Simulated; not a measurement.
**Screening in SnS2 (I-42d)**

Aim: the electronic dielectric constant of SnS2 (I-42d) by perturbation theory, a sum over states and the RPA step of G0W0.

Main program and level: unnamed code; linear response on LDA, plane waves, PAW.

Report form: the programs' logs are mostly left out.

## (1) The starting structure

It takes space group I-42d (No. 122, tetragonal). The conventional cell has a = 5.926 Å, b = 5.926 Å, c = 9.822 Å, α = 90.00°, β = 90.00°, γ = 90.00°. Nearest to Sn lie 4 S at 2.41 Å. S has 2 Sn at 2.41 Å nearest. Farther neighbours and most contacts between anions are not listed.

The cell and positions are those that the Materials Project relaxed with its own functionals (PBE, PBE+U or r2SCAN), kept fixed. This is not the form that SnS2 usually takes at ambient conditions.

## (2) Response to a homogeneous field

ε∞ sets how strongly the crystal screens. Perturbation theory gives it with local fields and without a sum over empty bands.

This step: dielectric response by perturbation theory, LDA, plane waves, PAW; PAW set soft_1.

input.yaml

```yaml
crystal:
  lattice:
    - [-2.9632485248, 2.9632485248, 4.9111193577]
    - [2.9632485248, -2.9632485248, 4.9111193577]
    - [2.9632485248, 2.9632485248, -4.9111193577]
  atoms:
    - { symbol: Sn, position: [0.75, 0.25, 0.5] }
    - { symbol: Sn, position: [0.0, 0.0, 0.0] }
    - { symbol: S, position: [0.875, 0.880262, 0.505262] }
    - { symbol: S, position: [0.119738, 0.625, 0.994738] }
    - { symbol: S, position: [0.375, 0.369738, 0.494738] }
    - { symbol: S, position: [0.630262, 0.125, 0.005262] }
kpoints:
  mp_grid: { grid: [6, 6, 6] }
hamiltonian:
  xc: lda
  pseudopotentials: { kind: paw, paw: { folder: soft_1 }, xc_functional: pbe }
scf:
  occupations: { method: fixed }
dielectric: {}
```

On the command line:

```console
dft run input.yaml --threads 2 --pin off --max-ram 73728MiB --backend cuda --events-out ev --progress --plain --runs-dir out --devices 1 --max-vram 13GiB
```

Elapsed: 77 s, on 1 × NVIDIA H100 80GB HBM3 (shared by 6 runs) with 2 threads of AMD EPYC 7R13 (Zen 3), shared host; peak memory 2.9 GiB; 1.9 min of CPU time.

Numbers from this step:

```yaml
stated_error_of_eps_infinity: 0.024
```

One over ε∞ averages 0.17, somewhat under the quarter of exact exchange in PBE0.

High-frequency dielectric tensor:

```
5.61 0.00 0.00
0.00 5.61 0.00
0.00 0.00 6.04
```

Born effective charge (e), principal values of the symmetric part by kind of site:

```
atom  atoms with these values    low  middle   high   mean
 Sn1                        2   3.00    3.00   3.40   3.14
  S3                        4  -2.67   -1.03  -1.00  -1.57
```

In full for S3:

```
-1.00  0.00  0.00
 0.00 -2.00  0.78
 0.00  0.83 -1.70
```

## (3) Independent-particle spectrum

The independent-particle spectrum shows where the oscillator strength lies, before excitons and local fields.

This step: independent-particle optics on LDA, plane waves, PAW; PAW set soft_1.

input.yaml, as its differences from that of step 2:

```diff
@@ -19,2 +19,4 @@
   occupations: { method: fixed }
-dielectric: {}
+  n_extra_bands: 118
+output:
+  optics: { e_range: [0, 25], de: 0.1, sigma: 0.2 }
```

Elapsed: 26 s, on 1 × NVIDIA H100 80GB HBM3 (shared by 6 runs) with 2 threads; peak memory 2.1 GiB; 35 s of CPU time.

Numbers from this step:

- ε∞ without local fields (xx, yy, zz): 7.071, 7.071, 6.648
- electrons in the f-sum (xx, yy, zz): 45.54, 45.54, 45.50
- bands in the explicit sum (the static value is completed to all bands): 144

The sum gives ε∞ = 7.07 and 6.65 without local fields.

The ε₂ has structure finer than the step of the table below, so its rows give means over 1 eV, whole bins alone (the curve runs from 0 to 25 eV). Peaks (eV: height): xx=yy 2.7: 6.31, 5.0: 11.1; zz 3.1: 6.32, 4.9: 10.9, 6.6: 5.68, 11.0: 3.79.

Independent particles, no local fields, Gaussian width 0.2 eV. ε₂ against photon energy; means over each step:

```csv
photon energy (eV),xx=yy,zz
1,4.6e-5,0.00258
2,1.03,1.52
3,4.95,5.29
4,6.08,4.88
5,9.66,8.32
6,8.19,4.54
7,5.96,4.92
8,4.30,4.41
9,3.33,3.86
10,2.07,2.54
11,1.60,3.10
12,1.14,1.58
13,0.818,0.852
14,0.741,0.683
15,0.548,0.567
16,0.373,0.439
17,0.277,0.308
18,0.216,0.220
19,0.171,0.197
20,0.121,0.160
21,0.0883,0.104
22,0.0730,0.0620
23,0.0899,0.0710
24,0.0950,0.0732
```

Independent particles, no local fields, Gaussian width 0.2 eV. The loss function by photon energy; read off at these points:

```csv
photon energy (eV),xx=yy,zz
1.0,0,0
2.0,0.00568,0.0153
3.0,0.0627,0.0761
4.0,0.0451,0.0366
5.0,0.0805,0.0995
6.0,0.116,0.206
7.0,0.161,0.207
8.0,0.229,0.210
9.0,0.244,0.261
10.0,0.309,0.364
11.0,0.411,0.259
12.0,0.593,0.343
13.0,0.892,0.635
14.0,1.12,0.997
15.0,1.44,1.48
16.0,2.49,2.10
16.8,3.49,3.06
17.0,3.44,3.28
17.6,3.20,3.47
18.0,2.66,2.86
19.0,1.53,1.50
20.0,0.758,1.06
21.0,0.385,0.507
22.0,0.237,0.216
23.0,0.142,0.128
24.0,0.176,0.133
25.0,0.229,0.249
```

Independent particles, no local fields, Gaussian width 0.2 eV. The ε₁ by photon energy:

```csv
photon energy (eV),xx=yy,zz
0,7.05,6.63
1,7.43,7.04
2,9.75,9.12
3,7.32,6.56
4,9.70,9.69
5,3.85,0.284
6,1.23,2.05
7,-1.72,0.322
8,-1.06,1.21
9,-1.62,-0.466
10,-1.55,-0.748
11,-1.14,-0.503
12,-0.792,-1.45
13,-0.506,-0.787
14,-0.330,-0.474
15,-0.297,-0.251
16,-0.0910,-0.129
17,0.0708,0.0252
18,0.186,0.169
19,0.286,0.305
20,0.380,0.354
21,0.467,0.435
22,0.559,0.533
23,0.671,0.652
24,0.640,0.673
25,0.773,0.820
```

## (4) RPA screening from the G0W0 run

Now the one-shot GW correction: screening in the RPA, then the self-energy of the levels asked for. This step takes PAW set soft_1 files.

This step: G0W0 on LDA, plane waves, PAW; PAW set soft_1.

input.yaml, as its differences from that of step 3:

```diff
@@ -13,3 +13,3 @@
 kpoints:
-  mp_grid: { grid: [6, 6, 6] }
+  mp_grid: { grid: [4, 4, 4] }
 hamiltonian:
@@ -19,4 +19,7 @@
   occupations: { method: fixed }
-  n_extra_bands: 118
-output:
-  optics: { e_range: [0, 25], de: 0.1, sigma: 0.2 }
+gw:
+  n_empty_bands: 1025
+  ecut_chi: 190.0
+  qp_bands: [v2, c2]
+  qp_kpoints: band_edges
+  screening: { model: contour_deformation }
```

It took 3.4 min on 1 × NVIDIA H100 80GB HBM3 (shared by 6 runs) with 2 threads; peak memory 4.2 GiB.

This step gave:

* bands summed: 1051
* RPA ε∞ on this mesh (eigenvalues): 5.362, 5.362, 5.838
* plane waves in the screening matrix: 1023
* G0W0 gap on the mesh: 2.954 eV
* k of the valence top: 0, 0, 0
* k of the conduction bottom: 0, 0, 0
* starting gap on the mesh: 1.713 eV
* least direct G0W0 gap on the computed points: 2.954 eV

The gap on the mesh goes from 1.71 eV to 2.95 eV, a correction of +1.24 eV. Between the two edge states, bare exchange in place of the xc potential would open the gap by 6.78 eV, and correlation takes back 5.54 eV.

Mean over the mesh in bins of 0.25 1/Å. The static inverse dielectric function, diagonal by length of q+G:

length of q+G (Å⁻¹), static inverse dielectric function, diagonal and a bar from the least value:
```
     0.33      0.213 
     0.57      0.266 ##
     1.02      0.400 #######
     1.27      0.476 ##########
     1.51      0.547 #############
     1.75      0.614 ###############
     2.25      0.727 ####################
     2.50      0.768 #####################
     2.75      0.803 #######################
     3.25      0.858 #########################
     3.51      0.881 ##########################
     3.75      0.900 ##########################
     4.00      0.917 ###########################
     4.50      0.943 ############################
     4.75      0.953 #############################
     5.00      0.961 #############################
     5.50      0.973 #############################
     5.75      0.978 #############################
     6.00      0.982 ##############################
     6.25      0.985 ##############################
     6.75      0.990 ##############################
     6.97      0.992 ##############################
```

## (5) The values together

Times are wall times on 1 × NVIDIA H100 80GB HBM3 (shared by 6 runs) with 2 threads of AMD EPYC 7R13 (Zen 3), shared host, good to a factor of about two.

```csv
method,mesh,"ε∞, low",middle,high,mean,time
perturbation theory (local fields and xc kernel),6×6×6 (response on 216 points),5.61,5.61,6.04,5.75,77 s
sum over states (no local fields),6×6×6,6.65,7.07,7.07,6.93,26 s
"RPA with local fields, on the GW mesh",4×4×4,5.36,5.36,5.84,5.52,3.4 min
```

## (6) What came out

| Quantity | Value |
| --- | --- |
| perturbation theory (local fields and xc kernel) | 5.61, 5.61, 6.04 |
| sum over states (no local fields) | 6.65, 7.07, 7.07 |
| RPA with local fields, on the GW mesh | 5.36, 5.36, 5.84 |

**Reading.** Mean Born effective charge: Sn1 3.14, S3 -1.57 e. The most distinct maxima of the ε₂ (xx=yy) lie at 2.7 and 5.0 eV, the highest at 5 eV. The loss function (xx=yy) has its highest peak at 16.8 eV. The sum without local fields gives 6.93 in the mean against 5.75 by perturbation theory; local fields lower ε∞ and the xc kernel gives part of it back, though the sum also carries the error of its own mesh. The RPA values on the 4×4×4 mesh average 0.96 times those of perturbation theory (means 5.52 and 5.75). Without the xc kernel RPA should lie a little lower, as the mean does. LDA usually puts the gap too low, which tends to raise ε∞. Ions are clamped, so the lattice part of the static constant is not in these numbers.

[Paths, hosts, dates, memory and timing lines, banners, echoed tables and standing remarks are left out of the program output.]

[Logs are printed without paths, hosts, clocks, repeated set-up lines and the standing remarks that a program may print on its own settings, such as how far it seeks lower states.]

[Runs of the session that timed out or met a known fault of the program may be left out.]

[Cells called generated may have been cut or substituted from an entry of the Crystallography Open Database or the Materials Project.]

[Hosts, paths, dates, database ids (printed as entryN), source tags and the programs' standing remarks are cut or masked in the printed files.]
